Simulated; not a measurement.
# λ, α²F and ρ(T) of VSe2 (P-3m1)

Aim: how strongly do electrons couple to phonons in VSe2 (P-3m1), and what resistivity does that give?

Program: an electronic-structure code. Level of theory: DFT PBEsol, scalar-relativistic, plane waves, PAW; PAW set soft_1. Results are calculated unless marked as measured.

**Measured values to reproduce.**

For VSe2, 1T trigonal (single crystal grown by chemical vapour transport, 300 K), “Two Phonon Interactions and Charge Density Wave in Single Crystalline VSe2 Probed by Raman Spectroscopy” (2019, arxiv:1912.05802) gives, by micro-Raman, 532 nm: Raman mode (A1g, undistorted phase) about 206 cm⁻¹ [slight V self-intercalation].

For VSe2 (several co-aligned crystals with interlayer V ions; possible Kondo enhancement), “Signatures of the Kondo effect in VSe2” (2017, pmc:5591204) gives, by relaxation calorimetry: Sommerfeld coefficient γ (from high-temperature part of zero-field C/T versus T^2 below 10 K) 28.3 ± 0.2 mJ/(mol K²).

Report form: the programs' logs are mostly left out.

## 1. The structure

It takes space group P-3m1 (No. 164, trigonal). The conventional cell has a = 3.355 Å, b = 3.355 Å, c = 6.134 Å, α = 90.00°, β = 90.00°, γ = 120.00°. V has 6 Se at 2.47 Å nearest. Nearest to Se lie 3 V at 2.47 Å. Farther neighbours and most contacts between anions are not listed.

## 2. Quick single point

One cheap point first: pressure, gap and cost.

The input, input.yaml:

```yaml
crystal:
  lattice:
    - [3.355, 0.0, 0.0]
    - [-1.6775, 2.9055152297, 0.0]
    - [0.0, 0.0, 6.134]
  atoms:
    - { symbol: V, position: [0.0, 0.0, 0.0], spin: 2.0 }
    - { symbol: Se, position: [0.3333333333, 0.6666666667, 0.25] }
    - { symbol: Se, position: [0.6666666667, 0.3333333333, 0.75] }
kpoints:
  mp_grid: { grid: [6, 6, 4] }
hamiltonian:
  xc: pbesol
  pseudopotentials: { kind: paw, paw: { folder: soft_1 }, xc_functional: pbe }
scf:
  occupations: { method: gaussian, width: 0.1 }
  lower_state_search: "off"
output:
  forces: true
  stress: true
  eigenvalues: true
  populations: true
magnetization:
  spin_polarized: true
```

Launch:

```bash
$ dft run input.yaml --threads 4 --pin off --max-ram 12288MiB --backend cpu --events-out ev --progress --plain --runs-dir out
```

Run time: 5.6 s. Hardware: 4 threads of Arm Neoverse V2, shared host; peak memory 0.29 GiB.

This step gave:

* magnetization: 0.5594 μB
* absolute magnetization: 0.7303 μB
* site moments: 0.5387, -0.02956, -0.02956 μB
* pressure: -1.874 GPa
* volume per atom: 19.93 Å³/atom
* metallic on mesh: yes
* gap on the k-mesh: 0 eV

The start is at -1.9 GPa on this mesh and has no gap.

## 3. Relaxation

Lattice constant and positions set the bands and the force constants, so the cell is relaxed first.

The input, input.yaml:

```yaml
crystal:
  lattice:
    - [3.355, 0.0, 0.0]
    - [-1.6775, 2.9055152297, 0.0]
    - [0.0, 0.0, 6.134]
  atoms:
    - { symbol: V, position: [0.0, 0.0, 0.0], spin: 0.59 }
    - { symbol: Se, position: [0.3333333333, 0.6666666667, 0.25] }
    - { symbol: Se, position: [0.6666666667, 0.3333333333, 0.75] }
kpoints:
  mp_grid: { grid: [12, 12, 6] }
hamiltonian:
  xc: pbesol
  pseudopotentials: { kind: paw, paw: { folder: soft_1 }, xc_functional: pbe }
scf:
  occupations: { method: gaussian, width: 0.1 }
output:
  forces: true
  stress: true
  eigenvalues: true
  populations: true
  write_density: true
  write_potential: true
  elf: true
  volumetric_format: npy
magnetization:
  spin_polarized: true
relax:
  adjacent_minimum: "off"
  f_tol: 0.005
  max_steps: 80
  cell: { stress_tol: 0.05 }
```

It took 52 s on 4 threads; peak memory 0.42 GiB.

Relaxation path:

| step | energy less that of the first step (eV) | largest force component (eV/Å) | pressure (GPa) | volume (Å³) |
| --- | --- | --- | --- | --- |
| 1 | 0.0000 | 0.1290 | -1.82 | 59.79 |
| 2 | 0.0155 | 0.5441 | 0.66 | 54.32 |
| 3 | -0.0313 | 0.0118 | -0.37 | 57.54 |
| 4 | -0.0320 | 0.0573 | 0.43 | 57.02 |
| 5 | -0.0323 | 0.0004 | 0.01 | 57.22 |
| 6* | -0.0315 | 0.0002 | 0.01 | 57.22 |
| 7 | -0.0315 | 0.0010 | 0.00 | 57.26 |
| 8* | -0.0315 | 0.0010 | 0.00 | 57.26 |

Relaxation steps marked * repeat the geometry before them on a plane-wave basis chosen anew for their cell, so energy and pressure can jump there. Relaxation step 2 was tried and not accepted.

Forces are held to the 12 operations that the run works with; a distortion that breaks them can't arise in this run.

| conventional cell, symmetrised | before | after | change |
| --- | --- | --- | --- |
| a (Å) | 3.355 | 3.277 | -2.3 % |
| b (Å) | 3.355 | 3.277 | -2.3 % |
| c (Å) | 6.134 | 6.156 | +0.4 % |
| volume (Å³/atom) | 19.93 | 19.09 | -4.2 % |

The atoms that moved most (Å, as changes of fractional coordinates times the final cell):

| atom | dx | dy | dz | length |
| --- | --- | --- | --- | --- |
| Se2 | 0.000 | 0.000 | 0.031 | 0.031 |
| Se3 | 0.000 | 0.000 | -0.031 | 0.031 |

The relaxed structure:

```xyz
3
Lattice="3.2772 0.0000 0.0000 -1.6386 2.8381 0.0000 0.0000 0.0000 6.1563" Properties=species:S:1:pos:R:3 pbc="T T T"
V     0.0000    0.0000    0.0000
Se    0.0000    1.8921    1.5697
Se    1.6386    0.9460    4.5867
```

This step gave:

```yaml
magnetization: 0.2803 μB
absolute_magnetization: 0.3482 μB
site_moments: 0.2569, -0.009699, -0.009699 μB
pressure: 2.72e-4 GPa
volume_per_atom: 19.09 Å³/atom
```

Spin density in the ac plane at fractional y = 0.000, with atoms of V within 0.2 Å of it.

Values in e/Å³, 24 rows by 14 columns, each cell a mean:
```
0.25 0.18 0.10 0.04 0.02 0.01 0.00 0.00 0.00 0.01 0.02 0.05 0.11 0.20
0.14 0.10 0.05 0.02 0.01 0.00 0.00 0.00 0.00 0.01 0.01 0.03 0.06 0.11
0.07 0.05 0.03 0.01 0.01 0.00 0.00 0.00 0.00 0.00 0.01 0.02 0.03 0.05
0.02 0.02 0.01 0.01 0.00 0.00 0.00 0.00 0.00 0.00 0.00 0.01 0.01 0.02
0.01 0.01 0.01 0.00 0.00 0.00 0.00 0.00 0.00 0.00 0.00 0.00 0.01 0.01
0.00 0.00 0.00 0.00 0.00 0.00 0.00 0.00 0.00 0.00 0.00 0.00 0.00 0.00
0.00 0.00 0.00 0.00 0.00 0.00 0.00 0.00 0.00 0.00 0.00 0.00 0.00 0.00
0.00 0.00 0.00 0.00 0.00 0.00 0.00 0.00 0.00 0.00 0.00 0.00 0.00 0.00
0.00 0.00 0.00 0.00 0.00 0.00 0.00 0.00 0.00 0.00 0.00 0.00 0.00 0.00
0.00 0.00 0.00 0.00 0.00 0.00 0.00 0.00 0.00 0.00 0.00 0.00 0.00 0.00
0.00 0.00 0.00 0.00 0.00 0.00 0.00 0.00 0.00 0.00 0.00 0.00 0.00 0.00
0.00 0.00 0.00 0.00 0.00 0.00 0.00 0.00 0.00 0.00 0.00 0.00 0.00 0.00
0.00 0.00 0.00 0.00 0.00 0.00 0.00 0.00 0.00 0.00 0.00 0.00 0.00 0.00
0.00 0.00 0.00 0.00 0.00 0.00 0.00 0.00 0.00 0.00 0.00 0.00 0.00 0.00
0.00 0.00 0.00 0.00 0.00 0.00 0.00 0.00 0.00 0.00 0.00 0.00 0.00 0.00
0.00 0.00 0.00 0.00 0.00 0.00 0.00 0.00 0.00 0.00 0.00 0.00 0.00 0.00
0.00 0.00 0.00 0.00 0.00 0.00 0.00 0.00 0.00 0.00 0.00 0.00 0.00 0.00
0.00 0.00 0.00 0.00 0.00 0.00 0.00 0.00 0.00 0.00 0.00 0.00 0.00 0.00
0.01 0.01 0.01 0.00 0.00 0.00 0.00 0.00 0.00 0.00 0.00 0.00 0.01 0.01
0.02 0.02 0.01 0.01 0.00 0.00 0.00 0.00 0.00 0.00 0.00 0.01 0.01 0.02
0.05 0.04 0.02 0.01 0.01 0.00 0.00 0.00 0.00 0.00 0.01 0.01 0.02 0.04
0.13 0.09 0.05 0.02 0.01 0.00 0.00 0.00 0.00 0.00 0.01 0.02 0.05 0.10
0.23 0.17 0.09 0.04 0.01 0.01 0.00 0.00 0.00 0.01 0.02 0.04 0.10 0.18
0.32 0.24 0.13 0.05 0.02 0.01 0.00 0.00 0.00 0.01 0.02 0.06 0.14 0.26
```
Columns run along a (3.3 Å), rows up along c (6.2 Å). Atoms in or near the plane, at fractional coordinates: V at (0.00, 0.00).

Valence density in the ac plane at fractional y = 0.000, with atoms of V within 0.2 Å of it. It is the smooth field of the valence electrons, not physical close to the nuclei.

Values in e/Å³, 24 rows by 14 columns, each cell a mean:
```
13 10  5  2  0  0  0  0  0  0  1  2  6 10
 6  5  2  1  0  0  0  0  0  0  0  1  3  5
 2  1  1  0  0  0  0  0  0  0  0  0  1  2
 0  0  0  0  0  0  0  0  0  0  0  0  0  0
 0  0  0  0  0  0  1  1  1  0  0  0  0  0
 0  0  0  0  0  0  1  1  1  0  0  0  0  0
 0  0  0  0  0  0  1  1  0  0  0  0  0  0
 0  0  0  0  0  0  0  0  0  0  0  0  0  0
 0  0  0  0  0  0  0  0  0  0  0  0  0  0
 0  0  0  0  0  0  0  0  0  0  0  0  0  0
 0  0  0  0  0  0  0  0  0  0  0  0  0  0
 0  0  0  0  0  0  0  0  0  0  0  0  0  0
 0  0  0  0  0  0  0  0  0  0  0  0  0  0
 0  0  0  0  0  0  0  0  0  0  0  0  0  0
 0  0  0  0  0  0  0  0  0  0  0  0  0  0
 0  0  0  0  0  0  0  0  0  0  0  0  0  0
 0  0  0  0  0  0  0  0  0  0  0  0  0  0
 0  0  0  0  0  0  1  1  1  0  0  0  0  0
 0  0  0  0  0  0  1  1  1  0  0  0  0  0
 0  0  0  0  0  0  0  0  0  0  0  0  0  0
 1  1  1  0  0  0  0  0  0  0  0  0  1  1
 5  4  2  1  0  0  0  0  0  0  0  1  2  4
11  9  4  1  0  0  0  0  0  0  1  2  5  9
16 12  6  2  0  0  0  0  0  0  1  2  7 13
```
Columns run along a (3.3 Å), rows up along c (6.2 Å). Atoms in or near the plane, at fractional coordinates: V at (0.00, 0.00).

Electrostatic potential energy in the ac plane at fractional y = 0.000, with atoms of V within 0.2 Å of it. With pseudopotentials it is smooth inside the atoms' cores, unlike the true potential.

Values in eV, 24 rows by 14 columns, each cell a mean:
```
-28 -30 -29 -19   0   9  11  12  11   8  -4 -21 -29 -30
-30 -29 -23 -10   4  10  11  12  11   9   2 -12 -24 -29
-21 -17  -8   2   8  10  10  10  10   9   7   0 -10 -18
  1   3   6   8   9   9   8   7   8   9   9   8   6   2
 10  10  11  11   9   6   3   2   4   7  10  11  11  10
 13  13  12  11   9   5   1   0   1   6  10  12  13  13
 14  14  13  12  10   6   2   1   2   7  10  12  14  14
 15  15  14  13  11   9   6   5   7   9  12  13  14  15
 15  15  15  14  13  11  10  10  10  12  13  14  15  15
 15  15  15  15  14  13  13  13  13  13  14  15  15  15
 15  15  15  15  15  15  14  14  14  15  15  15  15  15
 15  15  15  15  15  15  15  15  15  15  15  15  15  15
 15  15  15  15  15  15  15  14  15  15  15  15  15  15
 15  15  15  15  14  14  13  13  13  14  14  15  15  15
 15  15  15  14  13  12  11  10  11  12  13  14  15  15
 15  15  14  13  12   9   7   6   7  10  12  13  14  15
 14  14  14  12  10   6   3   2   3   7  11  13  14  14
 13  13  13  12   9   5   1  -1   1   6  10  12  13  13
 11  11  11  11   9   6   3   2   3   7  10  11  11  11
  4   6   8   9   9   8   7   6   7   9   9   9   8   5
-15 -11  -4   4   8  10  10  10  10   9   8   3  -5 -13
-30 -28 -21  -7   5  10  11  12  11   9   3 -10 -23 -28
-29 -30 -29 -18   1   9  11  12  11   8  -3 -20 -29 -30
-27 -29 -30 -22  -2   9  11  12  11   7  -6 -24 -30 -28
```
Columns run along a (3.3 Å; values clipped at the 3rd and 97th percentile), rows up along c (6.2 Å). Atoms in or near the plane, at fractional coordinates: V at (0.00, 0.00).

The largest force is now 0.0010 eV/Å and the largest stress component 0.014 GPa.

## 4. Tight relaxation

Residual forces and stress shift phonon frequencies, so the cell is relaxed again, with tight thresholds and the mesh and smearing of this input.

The input, input.yaml:

```yaml
crystal:
  lattice:
    - [3.2771610804, 0.0, 0.0]
    - [-1.6385805402, 2.8381047479, 0.0]
    - [0.0, 0.0, 6.1563324637]
  atoms:
    - { symbol: V, position: [0.0, 0.0, 0.0], spin: 0.28 }
    - { symbol: Se, position: [0.3333333333, 0.6666666667, 0.2549676493] }
    - { symbol: Se, position: [0.6666666667, 0.3333333333, 0.7450323507] }
kpoints:
  mp_grid: { grid: [9, 9, 5] }
hamiltonian:
  xc: pbesol
  pseudopotentials: { kind: paw, paw: { folder: soft_1 }, xc_functional: pbe }
scf:
  occupations: { method: gaussian, width: 0.15 }
output:
  forces: true
  stress: true
  eigenvalues: true
  populations: true
magnetization:
  spin_polarized: true
relax:
  adjacent_minimum: "off"
  f_tol: 0.001
  max_steps: 60
  cell: { stress_tol: 0.01 }
```

It took 17 s on 4 threads; peak memory 0.36 GiB; 65 s of CPU time.

The steps of the relaxation:

| step | energy less that of the first step (eV) | largest force component (eV/Å) | pressure (GPa) | volume (Å³) |
| --- | --- | --- | --- | --- |
| 1 | 0.0000 | 0.0029 | -0.13 | 57.26 |
| 2 | -0.0001 | 0.0244 | 0.05 | 56.93 |
| 3 | -0.0001 | 0.0017 | -0.01 | 57.10 |
| 4 | -0.0001 | 0.0006 | 0.00 | 57.09 |
| 5 | -0.0001 | 0.0005 | 0.00 | 57.09 |

The log counts 1 steps on a newly chosen plane-wave basis, not all of them marked here; energy and pressure can jump at such steps. Relaxation step 2 was tried and not accepted.

| conventional cell, symmetrised | before | after | change |
| --- | --- | --- | --- |
| a (Å) | 3.277 | 3.274 | -0.1 % |
| b (Å) | 3.277 | 3.274 | -0.1 % |
| c (Å) | 6.156 | 6.149 | -0.1 % |
| volume (Å³/atom) | 19.09 | 19.03 | -0.3 % |

The relaxed structure:

```xyz
3
Lattice="3.2742 0.0000 0.0000 -1.6371 2.8355 0.0000 0.0000 0.0000 6.1494" Properties=species:S:1:pos:R:3 pbc="T T T"
V     0.0000    0.0000    0.0000
Se    0.0000    1.8904    1.5707
Se    1.6371    0.9452    4.5787
```

This step gave:

```
pressure        : -0.003458 GPa
volume per atom : 19.03 Å³/atom
```

The largest force is now 5.5e-4 eV/Å and the largest stress component 0.0037 GPa, small enough for phonons.

## 5. Phonons: q 2×2×1, k 6×6×3

Before any scattering is computed, the phonons show whether the structure is a minimum.

The input, input.yaml:

```yaml
crystal:
  lattice:
    - [3.2741976385, 0.0, 0.0]
    - [-1.6370988193, 2.835538332, 0.0]
    - [0.0, 0.0, 6.1494211305]
  atoms:
    - { symbol: V, position: [0.0, 0.0, 0.0] }
    - { symbol: Se, position: [0.3333333333, 0.6666666667, 0.2554251729] }
    - { symbol: Se, position: [0.6666666667, 0.3333333333, 0.7445748271] }
kpoints:
  mp_grid: { grid: [6, 6, 3] }
hamiltonian:
  xc: pbesol
  pseudopotentials: { kind: paw, paw: { folder: soft_1 }, xc_functional: pbe }
scf:
  occupations: { method: methfessel_paxton, width: 0.2 }
output:
  eigenvalues: true
phonons:
  method: dfpt
  qmesh: [2, 2, 1]
  temperatures: { t_max: 1000, t_step: 50 }
  qpath:
    path:
      - [[0.0, 0.0, 0.0], [0.5, 0.0, 0.0], [0.33333333, 0.33333333, 0.0], [0.0, 0.0, 0.0], [0.0, 0.0, 0.5], [0.5, 0.0, 0.5], [0.33333333, 0.33333333, 0.5], [0.0, 0.0, 0.5]]
      - [[0.5, 0.0, 0.5], [0.5, 0.0, 0.0]]
      - [[0.33333333, 0.33333333, 0.5], [0.33333333, 0.33333333, 0.0]]
    npoints: 10
```

Wall time 16 s (4 threads); peak memory 0.47 GiB.

Numbers from this step:

* zero point energy: 0.1012 eV/cell
* share of imaginary modes in the plain interpolation between solved wavevectors: 0
* highest frequency, solved or plainly interpolated: 375 cm⁻¹
* Debye temperature (second moment): 357 K

Solved on the 2×2×1 mesh alone; all other wavevectors are interpolated, and an axis with one point has no dispersion of its own. The phonon branches at the labelled points (cm⁻¹):

| point | branch 1 | branch 2 | branch 3 | branch 4 | branch 5 | branch 6 | branch 7 | branch 8 | branch 9 |
| --- | --- | --- | --- | --- | --- | --- | --- | --- | --- |
| Γ | 0 | 0 | 0 | 148 | 148 | 212 | 212 | 218 | 370 |
| halfway | 77 | 97 | 131 | 146 | 171 | 186 | 199 | 250 | 328 |
| M | 128 | 129 | 141 | 157 | 180 | 188 | 208 | 251 | 294 |
| halfway | 126 | 139 | 140 | 164 | 169 | 199 | 218 | 250 | 282 |
| K | 128 | 138 | 138 | 179 | 179 | 182 | 246 | 246 | 260 |
| halfway | 84 | 118 | 135 | 151 | 172 | 180 | 204 | 254 | 317 |
| Γ | 0 | 0 | 0 | 148 | 148 | 212 | 212 | 218 | 370 |
| halfway | 50 | 50 | 65 | 133 | 133 | 203 | 216 | 216 | 373 |
| A | 88 | 88 | 102 | 105 | 105 | 183 | 220 | 220 | 375 |
| halfway | 107 | 112 | 127 | 131 | 169 | 176 | 202 | 245 | 332 |
| L | 129 | 139 | 145 | 152 | 184 | 185 | 196 | 254 | 295 |
| halfway | 125 | 138 | 142 | 169 | 172 | 190 | 217 | 251 | 282 |
| H | 131 | 134 | 134 | 179 | 184 | 184 | 245 | 245 | 261 |
| halfway | 106 | 124 | 126 | 146 | 173 | 175 | 203 | 249 | 320 |
| A | 88 | 88 | 102 | 105 | 105 | 183 | 220 | 220 | 375 |
| jump to L | 129 | 139 | 145 | 152 | 184 | 185 | 196 | 254 | 295 |
| halfway | 130 | 132 | 144 | 152 | 182 | 189 | 200 | 253 | 295 |
| M | 128 | 129 | 141 | 157 | 180 | 188 | 208 | 251 | 294 |
| jump to H | 131 | 134 | 134 | 179 | 184 | 184 | 245 | 245 | 261 |
| halfway | 130 | 136 | 136 | 180 | 181 | 181 | 245 | 245 | 260 |
| K | 128 | 138 | 138 | 179 | 179 | 182 | 246 | 246 | 260 |

Lowest modes at the softest wavevector of the mesh. Modes at q = (0.000, 0.500, 0.000), with each element's share of the kinetic energy:

| mode | frequency (cm⁻¹) | V % | Se % |
| --- | --- | --- | --- |
| 1 | 128.0 | 26 | 74 |
| 2 | 129.1 | 16 | 84 |
| 3 | 140.8 | 42 | 58 |
| 4 | 157.1 | 0 | 100 |
| 5 | 180.3 | 84 | 16 |
| 6 | 187.6 | 0 | 100 |

Displacements in mode 1 (128.0 cm⁻¹), the largest set to 1, in the home cell:
```
V1   0.00 -0.75  0.96
Se2  0.00  0.59 -1.00
Se3  0.00 -0.59  1.00
```

Displacements in mode 5 (180.3 cm⁻¹), the largest set to 1, in the home cell:
```
V1   1.00  0.00  0.00
Se2  0.25  0.00  0.00
Se3 -0.25  0.00  0.00
```

Among the solved wavevectors the lowest mode, translations apart, is 128 cm⁻¹, so these are real on this k mesh.

## 6. Electron–phonon run: q 2×2×1, k 6×6×3, scattering 8×8×8

The cheapest meshes give a first estimate and the cost of a run.

input.yaml, as its differences from that of step 5:

```diff
@@ -28 +28,6 @@
     npoints: 10
+  electrical_resistivity:
+    mesh: [8, 8, 8]
+    temperatures: [20.0, 50.0, 77.0, 100.0, 150.0, 200.0, 300.0, 400.0, 600.0, 800.0]
+  superconductivity: { mesh: [8, 8, 8], eliashberg_equations: false }
+  electron_occupations: "off"
```

Wall time 44 s (4 threads); peak memory 0.56 GiB.

Numbers from this step:

* resistivity at 300 K: 85.71 μΩ cm, mean of the axes
* coupling constant λ: 0.6203
* density of states at the Fermi level: 1.192 states/eV a spin and cell
* log mean phonon energy ħω_log: 20.38 meV
* transport coupling constant λ_tr: 0.9302, 0.9302, 0.635 (xx, yy, zz)
* Drude plasma energy: 3.775, 3.775, 2.46 eV (xx, yy, zz)
* resistivity times mean free path: 12.43, 12.43, 24.24 × 10⁻¹⁶ Ω m² (xx, yy, zz)
* second-moment phonon energy ħω₂: 22.55 meV

Some points of the scattering mesh along the symmetry lines, up to three branches each (those of largest λ), at most 39 rows; the frequencies are those of the scattering step, which can differ from the solved and plainly interpolated ones; single rows converge slowly. Mode couplings:

| q1 | q2 | q3 | branch | ħω (meV) | λ_q | half width (meV) |
| --- | --- | --- | --- | --- | --- | --- |
| 0.375 | 0.25 | 0 | 3 | 17.42 | 0.154 | 0.175 |
| 0.375 | 0.25 | 0 | 4 | 21 | 0.0366 | 0.0605 |
| 0.375 | 0.25 | 0 | 7 | 28.92 | 0.0558 | 0.175 |
| 0 | 0 | 0.25 | 1 | 6.16 | 0.0297 | 0.00422 |
| 0 | 0 | 0.25 | 2 | 6.16 | 0.0297 | 0.00422 |
| 0 | 0 | 0.25 | 9 | 46.2 | 0.0558 | 0.446 |
| 0.375 | 0 | 0.5 | 1 | 15.94 | 0.0894 | 0.0851 |
| 0.375 | 0 | 0.5 | 3 | 16.63 | 0.0776 | 0.0804 |
| 0.375 | 0 | 0.5 | 6 | 23.43 | 0.143 | 0.293 |
| 0 | 0 | 0.5 | 4 | 12.98 | 0.0401 | 0.0253 |
| 0 | 0 | 0.5 | 5 | 12.98 | 0.0401 | 0.0253 |
| 0 | 0 | 0.5 | 9 | 46.5 | 0.0633 | 0.512 |
| 0.5 | 0 | 0 | 3 | 17.46 | 0.0347 | 0.0396 |
| 0.5 | 0 | 0 | 5 | 22.36 | 0.124 | 0.231 |
| 0.5 | 0 | 0 | 9 | 36.45 | 0.0845 | 0.42 |

By its own test the run is not converged in the mesh. λ = 0.620 and 85.7 μΩ cm at 300 K. The run's own test puts 74 % between its two finest meshes on the component of the resistivity at 300 K that moves most, so it is not converged. By the run's own test λ moves by 19 % between its two finest scattering meshes.

## 7. Electron–phonon run: q 3×3×1, k 9×9×4, scattering 12×12×8

The next rung changes the q mesh, which sets the reach of the force constants and couplings; the k mesh of the density and its response; the scattering mesh, which samples the Fermi surface.

input.yaml, as its differences from that of step 6:

```diff
@@ -10,3 +10,3 @@
 kpoints:
-  mp_grid: { grid: [6, 6, 3] }
+  mp_grid: { grid: [9, 9, 4] }
 hamiltonian:
@@ -20,3 +20,3 @@
   method: dfpt
-  qmesh: [2, 2, 1]
+  qmesh: [3, 3, 1]
   temperatures: { t_max: 1000, t_step: 50 }
@@ -29,5 +29,4 @@
   electrical_resistivity:
-    mesh: [8, 8, 8]
+    mesh: [12, 12, 8]
     temperatures: [20.0, 50.0, 77.0, 100.0, 150.0, 200.0, 300.0, 400.0, 600.0, 800.0]
-  superconductivity: { mesh: [8, 8, 8], eliashberg_equations: false }
-  electron_occupations: "off"
+  superconductivity: { mesh: [12, 12, 8] }
```

Wall time 2.3 min (4 threads); peak memory 0.95 GiB.

This step gave:

```
zero point energy                                 : 0.09552 eV/cell
highest frequency, solved or plainly interpolated : 372 cm⁻¹
Debye temperature (second moment)                 : 346 K
resistivity at 300 K                              : 152.5 μΩ cm, mean of the axes
coupling constant λ                               : 1.31
density of states at the Fermi level              : 1.256 states/eV a spin and cell
log mean phonon energy ħω_log                     : 9.346 meV
transport coupling constant λ_tr                  : 2.032, 2.032, 1.26 (xx, yy, zz)
Drude plasma energy                               : 4.186, 4.186, 2.341 eV (xx, yy, zz)
resistivity times mean free path                  : 10.62, 10.62, 26.66 × 10⁻¹⁶ Ω m² (xx, yy, zz)
second-moment phonon energy ħω₂                   : 14.73 meV
```

By its own test the run is not converged in the mesh. λ = 1.31 and 152 μΩ cm at 300 K, against 0.620 and 85.7 in the run with q 2×2×1, k 6×6×3, scattering 8×8×8 (+111.2 % and +77.9 %). N(E_F) moves by +5.4 % and the coupling-weighted phonon energy by -34.7 %; λ goes as N/ω², which would give +146.9 % if the matrix elements stayed. The run's own test puts 140 % between its two finest meshes on the component of the resistivity at 300 K that moves most, more than that change. By the run's own test λ moves by 20 % between its two finest scattering meshes.

(Continued in part 2 of 2.)

[Logs are printed without paths, hosts, clocks, repeated set-up lines and the standing remarks that a program may print on its own settings, such as how far it seeks lower states.]

[Hosts, paths, dates, database ids (printed as entryN), source tags and the programs' standing remarks are cut or masked in the printed files.]
